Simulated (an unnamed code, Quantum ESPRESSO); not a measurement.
Consider HoBi, space group Fm-3m.

It takes space group Fm-3m (No. 225, cubic). The conventional cell has a = 6.188 Å, b = 6.188 Å, c = 6.188 Å, α = 90.00°, β = 90.00°, γ = 90.00°. Nearest to Ho lie 6 Bi at 3.09 Å. Bi has 6 Ho at 3.09 Å nearest. Farther neighbours are not listed.

```xyz
2
Lattice="-3.0942 0.0000 3.0942 0.0000 3.0942 3.0942 -3.0942 3.0942 0.0000" Properties=species:S:1:pos:R:3 pbc="T T T"
Ho    0.0000    0.0000    0.0000
Bi   -3.0942    3.0942    3.0942
```

Level of theory: DFT PBEsol, scalar-relativistic, plane waves, PseudoDojo norm-conserving, 4f in core pseudopotentials, in Quantum ESPRESSO 7.5. Run with cutoff 58 Ry, 8×8×8 k-mesh, Marzari-Vanderbilt occupations, smearing width 0.02 Ry, acoustic sum rule “simple”. The files freeze the 4f shell of Ho into the core, so its moment is left out.

Unit eigenvectors of the mass-weighted matrix after the sum rule; no LO-TO term.

**Question.** Give the vibrational modes at Γ at this level of theory.

2 atoms give 6 modes, of which three are translations at zero and 3 are optical. In the optical mode the centre of mass rests, so Ho takes the share M(Bi)/(M(Ho) + M(Bi)) = 56 % of the kinetic energy. The highest mode in this list at Γ, 124.6 cm⁻¹, has its largest share on Ho (56 % of the kinetic energy).

The modes at Γ (shares of kinetic energy by element, %):

```csv
mode,frequency (cm⁻¹),symmetry,Ho %,Bi %
1,0.0,acoustic,44,56
2,0.0,acoustic,44,56
3,0.0,acoustic,44,56
4,124.6,T1u,56,44
5,124.6,T1u,56,44
6,124.6,T1u,56,44
```

Displacements in mode 5 (124.6 cm⁻¹), the largest set to 1:
```
Ho1  0.00  0.00  1.00
Bi2  0.00  0.00 -0.79
```

Measured cost of this study's runs, whether or not they are used above (PBEsol, HoBi, 2 atoms, k-mesh 8×8×8, cutoff 58 Ry), on shared hosts:

| program | run | hardware | wall time |
| --- | --- | --- | --- |
| Quantum ESPRESSO's pw.x | SCF | 4 MPI ranks of Arm Neoverse V2 | 9.8 s |
| Quantum ESPRESSO's ph.x | phonons by linear response | 4 MPI ranks of Arm Neoverse V2 | 2.2 min |
| Quantum ESPRESSO's dynmat.x | zone-centre modes, IR and Raman | 1 thread of Arm Neoverse V2 | 0.53 s |

Each time is that of one step. Some steps read the files of earlier runs, which need not all be listed here.

[Host names and launcher messages were left out of these logs when they were recorded.]

[Logs are printed without paths, hosts, clocks, repeated set-up lines and the standing remarks that a program may print on its own settings, such as how far it seeks lower states.]

[Hosts, paths, dates, database ids (printed as entryN), source tags and the programs' standing remarks are cut or masked in the printed files.]
